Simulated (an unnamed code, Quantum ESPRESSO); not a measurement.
# SnO2 (P4_2/mnm): zone-centre phonons, part 2 of 5

Wanted: the vibrations of SnO2 (P4_2/mnm) at Γ, by two programs.

Quantum ESPRESSO 7.5; DFT LDA, scalar-relativistic, plane waves, PseudoDojo norm-conserving pseudopotentials.

So far. Step 2 (A first look): A gap of 0.67 eV opens on this mesh, so the crystal is taken as an insulator; the start stands at -11 GPa. Step 4 (Ground state): The cell stands at -0.036 GPa, close enough for phonons. The relaxed cell has a = 4.724, c = 3.195 Å (conventional setting).

## Step 5: Zone-centre response

At q = 0 one unit cell holds all displacements; symmetry groups them into irreducible representations that are solved one by one. The response to a field gives ε∞ and the Born charges, which polar modes need.

Contents of ph.in:

```
phonons
 &inputph
    prefix='x',
    outdir='./tmp',
    fildyn='g.dyn',
    tr2_ph=1.0d-18,
    epsil=.true.,
 /
0.000000000000 0.000000000000 0.000000000000
```

Run with:

```sh
OMP_NUM_THREADS=1 mpirun -n 4 ph.x -nk 4 -in ph.in > ph.out
```

Output:

```text
[banners, grids, parts of the stress and lines that vanish by symmetry left out]
[banner, memory and clock lines left out]
Program PHONON v.7.5

     ./tmp/x.save/

     IMPORTANT: XC functional enforced from input :
     Exchange-correlation= PW
                           (   1   4   0   0   0   0   0)
     Any further DFT definition will be discarded
     Please, verify this is what you really want

     G-vector sticks info

     Reading collected, re-writing distributed wavefunctions in ./tmp/

     Number and degeneracy of irreps per q-point
       N         xq(1)         xq(2)         xq(3)   N irreps
       1   0.000000000   0.000000000   0.000000000      13
        1   1   1   1   2   1   1   1   1   2   2   2   2

     Calculation of q =    0.0000000   0.0000000   0.0000000

     phonons

     bravais-lattice index     =            6
     lattice parameter (alat)  =       8.9271  a.u.
     unit-cell volume          =     481.2045 (a.u.)^3
     number of atoms/cell      =            6
     number of atomic types    =            2
     kinetic-energy cut-off    =      84.0000  Ry
     charge density cut-off    =     336.0000  Ry
     convergence threshold     =      1.0E-18
     beta                      =       0.7000
     number of iterations used =            4
     Exchange-correlation= PW
                           (   1   4   0   0   0   0   0)

     celldm(1)=    8.92706  celldm(2)=    0.00000  celldm(3)=    0.67640
     celldm(4)=    0.00000  celldm(5)=    0.00000  celldm(6)=    0.00000

     crystal axes: (cart. coord. in units of alat)
               a(1) = (  1.0000  0.0000  0.0000 )
               a(2) = (  0.0000  1.0000  0.0000 )
               a(3) = (  0.0000  0.0000  0.6764 )

     reciprocal axes: (cart. coord. in units 2 pi/alat)
               b(1) = (  1.0000  0.0000  0.0000 )
               b(2) = (  0.0000  1.0000  0.0000 )
               b(3) = (  0.0000  0.0000  1.4784 )

     Atoms inside the unit cell:

     Cartesian axes

     site n.  atom      mass           positions (alat units)
        1  Sn    118.7100   tau(    1) = (    0.50000    0.50000    0.33820  )
        2  Sn    118.7100   tau(    2) = (    0.00000    0.00000    0.00000  )
        3  O      15.9990   tau(    3) = (    0.30621    0.30621    0.00000  )
        4  O      15.9990   tau(    4) = (    0.80621    0.19379    0.33820  )
        5  O      15.9990   tau(    5) = (    0.19379    0.80621    0.33820  )
        6  O      15.9990   tau(    6) = (    0.69379    0.69379    0.00000  )

     Computing dynamical matrix for
                    q = (   0.0000000   0.0000000   0.0000000 )

     17 Sym.Ops. (with q -> -q+G )

     G cutoff =  678.2610  (  50043 G-vectors)     FFT grid: ( 54, 54, 36)
     number of k points=    30
                       cart. coord. in units 2pi/alat
        k(    1) = (   0.0000000   0.0000000   0.0000000), wk =   0.0156250
        k(    2) = (   0.0000000   0.0000000   0.1848018), wk =   0.0312500
        k(    3) = (   0.0000000   0.0000000   0.3696037), wk =   0.0312500
        [... further k-points left out ...]

     PseudoPot. # 1 for Sn read from file:
     ./pseudo/Sn.upf
     Pseudo is Norm-conserving + core correction, Zval = 14.0

     PseudoPot. # 2 for O  read from file:
     ./pseudo/O.upf
     Pseudo is Norm-conserving + core correction, Zval =  6.0

     Mode symmetry, D_4h(4/mmm) point group:

     Electric field:
     Dielectric constant
     Born effective charges as d Force / d E

     Atomic displacements:
     There are   13 irreducible representations

     Representation     1      1 modes -  To be done

     Representation     2      1 modes -  To be done

[...]
Representation    12      2 modes -  To be done

     Representation    13      2 modes -  To be done

     Alpha used in Ewald sum =   2.8000

     Electric Fields Calculation

      iter #   1   av.it.:   7.2
      thresh= 1.000E-02 alpha_mix =  0.700 |ddv_scf|^2 =  3.235E-08

      [... iterations left out ...]
      iter #  10   av.it.:  13.2
      thresh= 2.318E-10 alpha_mix =  0.700 |ddv_scf|^2 =  2.020E-19

     End of electric fields calculation

          Dielectric constant in cartesian axis

          (       4.564555035       0.000000000       0.000000000 )
          (       0.000000000       4.564555035       0.000000000 )
          (       0.000000000       0.000000000       4.781159728 )

          Effective charges (d Force / dE) in cartesian axis without acoustic sum rule applied (asr)

           atom    1  Sn    Mean Z*:        4.27363
      Ex  (        4.13394       -0.46054        0.00000 )
      Ey  (       -0.46054        4.13394        0.00000 )
      Ez  (        0.00000        0.00000        4.55302 )
           atom    2  Sn    Mean Z*:        4.27363
      Ex  (        4.13394        0.46054        0.00000 )
      Ey  (        0.46054        4.13394        0.00000 )
      Ez  (        0.00000        0.00000        4.55302 )
           atom    3  O     Mean Z*:       -2.14031
      Ex  (       -2.07236       -0.74454        0.00000 )
      Ey  (       -0.74454       -2.07236       -0.00000 )
      Ez  (        0.00000        0.00000       -2.27620 )
           atom    4  O     Mean Z*:       -2.14031
      Ex  (       -2.07236        0.74454        0.00000 )
      Ey  (        0.74454       -2.07236       -0.00000 )
      Ez  (       -0.00000        0.00000       -2.27620 )
           atom    5  O     Mean Z*:       -2.14031
      Ex  (       -2.07236        0.74454       -0.00000 )
      Ey  (        0.74454       -2.07236        0.00000 )
      Ez  (        0.00000        0.00000       -2.27620 )
           atom    6  O     Mean Z*:       -2.14031
      Ex  (       -2.07236       -0.74454       -0.00000 )
      Ey  (       -0.74454       -2.07236        0.00000 )
      Ez  (        0.00000        0.00000       -2.27620 )

          Effective charges Sum: Mean:       -0.01397
             -0.02156        0.00000        0.00000
             -0.00000       -0.02156        0.00000
             -0.00000       -0.00000        0.00123

          Effective charges (d Force / dE) in cartesian axis with asr applied:
           atom    1  Sn    Mean Z*:        4.27596
      E*x (        4.13753       -0.46054        0.00000 )
      E*y (       -0.46054        4.13753        0.00000 )
      E*z (        0.00000        0.00000        4.55281 )
           atom    2  Sn    Mean Z*:        4.27596
      E*x (        4.13753        0.46054        0.00000 )
      E*y (        0.46054        4.13753        0.00000 )
      E*z (        0.00000        0.00000        4.55281 )
           atom    3  O     Mean Z*:       -2.13798
[...]
atom    4  O     Mean Z*:       -2.13798
[...]
atom    5  O     Mean Z*:       -2.13798
[...]
atom    6  O     Mean Z*:       -2.13798
[...]
Representation #   1 mode #   1

     Self-consistent Calculation

[...]
[... iterations left out ...]
[...]
End of self-consistent calculation

     Convergence has been achieved

     Representation #   2 mode #   2

     Self-consistent Calculation

[...]
End of self-consistent calculation

     Convergence has been achieved

[...]
Convergence has been achieved

[...]
Convergence has been achieved

     Representation #   5 modes #   5   6

[...]
Convergence has been achieved

[...]
Convergence has been achieved

[...]
Convergence has been achieved

     Representation #   8 mode #   9

[...]
Convergence has been achieved

     Representation #   9 mode #  10

[...]
Convergence has been achieved

     Representation #  10 modes #  11  12

[...]
Convergence has been achieved

     Representation #  11 modes #  13  14

[...]
Convergence has been achieved

     Representation #  12 modes #  15  16

     Self-consistent Calculation

[...]
[... iterations left out ...]
[...]
End of self-consistent calculation

     Convergence has been achieved

     Representation #  13 modes #  17  18

     Self-consistent Calculation

      iter #   1   av.it.:   8.3
      thresh= 1.000E-02 alpha_mix =  0.700 |ddv_scf|^2 =  4.206E-06

      [... iterations left out ...]
      iter #  11   av.it.:  13.7
      thresh= 1.407E-10 alpha_mix =  0.700 |ddv_scf|^2 =  1.366E-19

     End of self-consistent calculation

     Convergence has been achieved

     Number of q in the star =    1
     List of q in the star:
          1   0.000000000   0.000000000   0.000000000

          Dielectric constant in cartesian axis

          (       4.564555035       0.000000000       0.000000000 )
          (       0.000000000       4.564555035       0.000000000 )
          (       0.000000000       0.000000000       4.781159728 )

          Effective charges (d Force / dE) in cartesian axis without acoustic sum rule applied (asr)

           atom    1  Sn    Mean Z*:        4.27363
      Ex  (        4.13394       -0.46054        0.00000 )
      Ey  (       -0.46054        4.13394        0.00000 )
      Ez  (        0.00000        0.00000        4.55302 )
           atom    2  Sn    Mean Z*:        4.27363
      Ex  (        4.13394        0.46054        0.00000 )
      Ey  (        0.46054        4.13394        0.00000 )
      Ez  (        0.00000        0.00000        4.55302 )
           atom    3  O     Mean Z*:       -2.14031
      Ex  (       -2.07236       -0.74454        0.00000 )
      Ey  (       -0.74454       -2.07236       -0.00000 )
      Ez  (        0.00000        0.00000       -2.27620 )
           atom    4  O     Mean Z*:       -2.14031
      Ex  (       -2.07236        0.74454        0.00000 )
      Ey  (        0.74454       -2.07236       -0.00000 )
      Ez  (       -0.00000        0.00000       -2.27620 )
           atom    5  O     Mean Z*:       -2.14031
      Ex  (       -2.07236        0.74454       -0.00000 )
      Ey  (        0.74454       -2.07236        0.00000 )
      Ez  (        0.00000        0.00000       -2.27620 )
           atom    6  O     Mean Z*:       -2.14031
      Ex  (       -2.07236       -0.74454       -0.00000 )
      Ey  (       -0.74454       -2.07236        0.00000 )
      Ez  (        0.00000        0.00000       -2.27620 )

          Effective charges Sum: Mean:       -0.01397
             -0.02156        0.00000        0.00000
             -0.00000       -0.02156        0.00000
             -0.00000       -0.00000        0.00123

          Effective charges (d Force / dE) in cartesian axis with asr applied:
           atom    1  Sn    Mean Z*:        4.27596
[...]
atom    2  Sn    Mean Z*:        4.27596
[...]
atom    3  O     Mean Z*:       -2.13798
[...]
atom    4  O     Mean Z*:       -2.13798
[...]
atom    5  O     Mean Z*:       -2.13798
      E*x (       -2.06876        0.74454       -0.00000 )
      E*y (        0.74454       -2.06876        0.00000 )
      E*z (        0.00000        0.00000       -2.27641 )
           atom    6  O     Mean Z*:       -2.13798
      E*x (       -2.06876       -0.74454       -0.00000 )
      E*y (       -0.74454       -2.06876        0.00000 )
      E*z (        0.00000        0.00000       -2.27641 )

     Diagonalizing the dynamical matrix

     q = (    0.000000000   0.000000000   0.000000000 )

 **************************************************************************
     freq (    1) =      -0.098891 [THz] =      -3.298643 [cm-1]
     freq (    2) =       0.084994 [THz] =       2.835090 [cm-1]
     freq (    3) =       0.084994 [THz] =       2.835090 [cm-1]
     freq (    4) =       3.049505 [THz] =     101.720554 [cm-1]
     freq (    5) =       4.387721 [THz] =     146.358616 [cm-1]
     freq (    6) =       6.677788 [THz] =     222.747029 [cm-1]
     freq (    7) =       6.677788 [THz] =     222.747029 [cm-1]
     freq (    8) =       8.412296 [THz] =     280.603987 [cm-1]
     freq (    9) =       8.412296 [THz] =     280.603987 [cm-1]
     freq (   10) =      10.407571 [THz] =     347.159205 [cm-1]
     freq (   11) =      13.890808 [THz] =     463.347483 [cm-1]
     freq (   12) =      14.056202 [THz] =     468.864435 [cm-1]
     freq (   13) =      14.056202 [THz] =     468.864435 [cm-1]
     freq (   14) =      16.870572 [THz] =     562.741709 [cm-1]
     freq (   15) =      17.947047 [THz] =     598.649053 [cm-1]
     freq (   16) =      17.947047 [THz] =     598.649053 [cm-1]
     freq (   17) =      18.853328 [THz] =     628.879324 [cm-1]
     freq (   18) =      22.661447 [THz] =     755.904503 [cm-1]
 **************************************************************************

     Mode symmetry, D_4h(4/mmm) point group:

     freq (   1-   1) =         -3.3  [cm-1]   --> A_2u X_4' M_4'  I
     freq (   2-   3) =          2.8  [cm-1]   --> E_u  X_5' M_5'  I
     freq (   4-   4) =        101.7  [cm-1]   --> B_1g X_2  M_2   R
     freq (   5-   5) =        146.4  [cm-1]   --> B_1u X_2' M_2'
     freq (   6-   7) =        222.7  [cm-1]   --> E_u  X_5' M_5'  I
     freq (   8-   9) =        280.6  [cm-1]   --> E_u  X_5' M_5'  I
     freq (  10-  10) =        347.2  [cm-1]   --> A_2g X_4  M_4
     freq (  11-  11) =        463.3  [cm-1]   --> A_2u X_4' M_4'  I
     freq (  12-  13) =        468.9  [cm-1]   --> E_g  X_5  M_5   R
     freq (  14-  14) =        562.7  [cm-1]   --> B_1u X_2' M_2'
     freq (  15-  16) =        598.6  [cm-1]   --> E_u  X_5' M_5'  I
     freq (  17-  17) =        628.9  [cm-1]   --> A_1g X_1  M_1   R
     freq (  18-  18) =        755.9  [cm-1]   --> B_2g X_3  M_3   R
```

Hardware: 4 MPI ranks of Intel Xeon 6975P-C (Granite Rapids), shared host.

This step gave:

```yaml
miss_of_the_charge_sum_rule: 0.02156 e
largest_acoustic_frequency_at_the_zone_centre_before_the_sum_rule: -3.3 cm⁻¹
highest_optical_zone_centre_mode_no_lo_to_term: 755.9 cm⁻¹
lowest_optical_zone_centre_mode: 101.7 cm⁻¹
mean_high_frequency_dielectric_constant: 4.637
largest_born_charge_in_size_third_of_the_trace: 4.274 e
```

Born charge (rows field, columns displacement), before the sum rule (e), principal values of the symmetric part by kind of site:

```tsv
atom	atoms with these values	low	middle	high	mean
Sn1	2	3.67	4.55	4.59	4.27
O3	4	-2.82	-2.28	-1.33	-2.14
```

In full for O3:

```
-2.07 -0.74  0.00
-0.74 -2.07  0.00
 0.00  0.00 -2.28
```

High-frequency dielectric tensor:

```
4.56 0.00 0.00
0.00 4.56 0.00
0.00 0.00 4.78
```

The acoustic modes at Γ come out as far as 3.3 cm⁻¹ from zero, where they should vanish, a small numerical error; the Born charges miss their sum rule by 0.022 e, which is fair.

## Step 6: Zone-centre analysis

A rigid shift of the crystal must cost nothing, but grids and finite bases break this; the acoustic sum rule is imposed before the matrix is diagonalised again. With Born charges the intensities follow, and the static dielectric tensor.

Contents of dynmat.in:

```
 &input
    fildyn='g.dyn',
    asr='crystal',
    fileig='dynmat.eig',
    lperm=.true.,
 /
```

Run with:

```sh
dynmat.x -in dynmat.in > dynmat.out
```

Output:

```text
[banner, memory and clock lines left out]
Program DYNMAT v.7.5

     Reading Dynamical Matrix from file g.dyn
     ...Force constants read
     ...epsilon and Z* read
     Acoustic Sum Rule: || Z*(ASR) - Z*(orig)|| =    1.245968E-02
     Acoustic Sum Rule: ||dyn(ASR) - dyn(orig)||=    8.385644E-05
     A direction for q was not specified:TO-LO splitting will be absent

     Polarizability (A^3 units)
     multiply by 0.452028 for Clausius-Mossotti correction
        20.226865    0.000000    0.000000
         0.000000   20.226865    0.000000
         0.000000    0.000000   21.455976

     IR activities are in (D/A)^2/amu units

# mode   [cm-1]    [THz]      IR
    1     -0.00   -0.0000    0.0000
    2     -0.00   -0.0000    0.0000
    3     -0.00   -0.0000    0.0000
    4    101.72    3.0495    0.0000
    5    146.36    4.3877    0.0000
    6    222.73    6.6773    9.7014
    7    222.73    6.6773    9.7014
    8    280.60    8.4123    2.2555
    9    280.60    8.4123    2.2555
   10    347.16   10.4076    0.0000
   11    463.39   13.8921   37.9476
   12    468.86   14.0562    0.0000
   13    468.86   14.0562    0.0000
   14    562.74   16.8706    0.0000
   15    598.65   17.9470   22.6636
   16    598.65   17.9470   22.6636
   17    628.88   18.8533    0.0000
   18    755.90   22.6614    0.0000

Electronic dielectric permittivity tensor (relative, adimensional)
         4.564555    0.000000    0.000000
         0.000000    4.564555    0.000000
         0.000000    0.000000    4.781160

 ... with zone-center polar mode contributions
        13.162076   -0.000000   -0.000000
         0.000000   13.162076   -0.000000
        -0.000000   -0.000000   10.066927

   6) =       6.677269 [THz] =     222.729703 [cm-1]
[end of the log left out, with the tail of the file of modes that dynmat.x writes under the same name]
```

Read from the output:

- mean static dielectric constant: 12.13

Unit eigenvectors of the mass-weighted matrix after the sum rule; no LO-TO term. Modes at Γ, with each element's share of the kinetic energy:

```tsv
mode	frequency (cm⁻¹)	symmetry	Sn %	O %
1	0.0	acoustic	79	21
2	0.0	acoustic	79	21
3	0.0	acoustic	79	21
4	101.7	B1g	0	100
5	146.4	B1u	92	8
6	222.7	Eu	21	79
7	222.7	Eu	21	79
8	280.6	Eu	92	8
9	280.6	Eu	92	8
10	347.2	A2g	0	100
11	463.4	A2u	21	79
12	468.9	Eg	0	100
13	468.9	Eg	0	100
14	562.7	B1u	8	92
15	598.6	Eu	8	92
16	598.6	Eu	8	92
17	628.9	A1g	0	100
18	755.9	B2g	0	100
```

Displacements in mode 4 (101.7 cm⁻¹), the largest set to 1:
```
Sn1  0.00  0.00  0.00
Sn2  0.00  0.00  0.00
O3   1.00 -1.00  0.00
O4   1.00  1.00  0.00
O5  -1.00 -1.00  0.00
O6  -1.00  1.00  0.00
```

Displacements in mode 6 (222.7 cm⁻¹), the largest set to 1:
```
Sn1 -0.01 -0.05  0.00
Sn2  0.26 -0.27  0.00
O3  -0.98  1.00  0.00
O4   0.05  0.19  0.00
O5   0.05  0.19  0.00
O6  -0.98  1.00  0.00
```

Degenerate modes summed, no LO-TO term. Lines of the infrared spectrum (strongest = 100):

```tsv
position (cm⁻¹)	lines merged	label	IR intensity, relative
102	1	B1g	0.0
146	1	B1u	0.0
223	2	Eu	43
281	2	Eu	10
347	1	A2g	0.0
463	1	A2u	84
469	2	Eg	0.0
563	1	B1u	0.0
599	2	Eu	100
629	1	A1g	0.0
756	1	B2g	0.0
```

Static dielectric tensor (ions relaxed, fixed cell):

```
13.16  0.00  0.00
 0.00 13.16  0.00
 0.00  0.00 10.07
```

The rule moves no optical mode by more than 0.1 cm⁻¹.

## Step 7: Sum rules set otherwise: a sum rule for molecules or wires on a crystal

This rule also removes rotations, which suits molecules and not a crystal; it is tried to see the harm.

Contents of dynmat.in:

```
 &input
    fildyn='g.dyn',
    asr='zero-dim',
    fileig='dynmat.eig',
    lperm=.true.,
 /
```

Run with:

```sh
dynmat.x -in dynmat.in > dynmat.out
```

Output:

```text
[banner, memory and clock lines left out]
Program DYNMAT v.7.5

     Reading Dynamical Matrix from file g.dyn
     ...Force constants read
     ...epsilon and Z* read
     Acoustic Sum Rule: || Z*(ASR) - Z*(orig)|| =    4.623440E+00
     Acoustic Sum Rule: ||dyn(ASR) - dyn(orig)||=    8.475606E-01
     A direction for q was not specified:TO-LO splitting will be absent

     Polarizability (A^3 units)
     multiply by 0.452028 for Clausius-Mossotti correction
        20.226865    0.000000    0.000000
         0.000000   20.226865    0.000000
         0.000000    0.000000   21.455976

     IR activities are in (D/A)^2/amu units

# mode   [cm-1]    [THz]      IR
    1     -0.00   -0.0000    0.0000
    2     -0.00   -0.0000    0.0000
    3      0.00    0.0000    0.0000
    4      0.00    0.0000    0.0000
    5      0.00    0.0000    0.0000
    6      0.00    0.0000    0.0000
    7    207.80    6.2298    3.3132
    8    249.36    7.4756   11.1312
    9    253.90    7.6118    6.2847
   10    338.99   10.1625    8.8273
   11    339.25   10.1703    0.4082
   12    392.16   11.7566    1.5597
   13    479.27   14.3680   22.3410
   14    564.09   16.9111   13.3805
   15    575.24   17.2453   18.8827
   16    599.44   17.9707   11.0763
   17    628.88   18.8533    0.0000
   18    755.90   22.6614    0.0000

Electronic dielectric permittivity tensor (relative, adimensional)
         4.564555    0.000000    0.000000
         0.000000    4.564555    0.000000
         0.000000    0.000000    4.781160

 ... with zone-center polar mode contributions
        12.205199    0.169943    0.443119
         0.169943   12.205199    0.443119
         0.443119    0.443119    9.567890

   6) =       0.000001 [THz] =       0.000017 [cm-1]
[end of the log left out, with the tail of the file of modes that dynmat.x writes under the same name]
```

The run ended normally, but on settings that are not sound.

The fault: a sum rule for molecules or wires on a crystal; 3 optical modes are projected out to zero frequency, as if they were rotations, and the static dielectric tensor is spoilt.

For a crystal the rule has to be 'simple' or 'crystal'.

Zone-centre frequencies as printed; negative means imaginary. Modes:

```tsv
mode	frequency (cm⁻¹)
1	0
2	0
3	0
4	0
5	0
6	0
7	207.8
8	249.4
9	253.9
10	339
11	339.2
12	392.2
13	479.3
14	564.1
15	575.2
16	599.4
17	628.9
18	755.9
```

(Part 2 of 5 ends here.)

[Host names and launcher messages were left out of these logs when they were recorded.]

[Logs are printed without paths, hosts, clocks, repeated set-up lines and the standing remarks that a program may print on its own settings, such as how far it seeks lower states.]

[Hosts, paths, dates, database ids (printed as entryN), source tags and the programs' standing remarks are cut or masked in the printed files.]
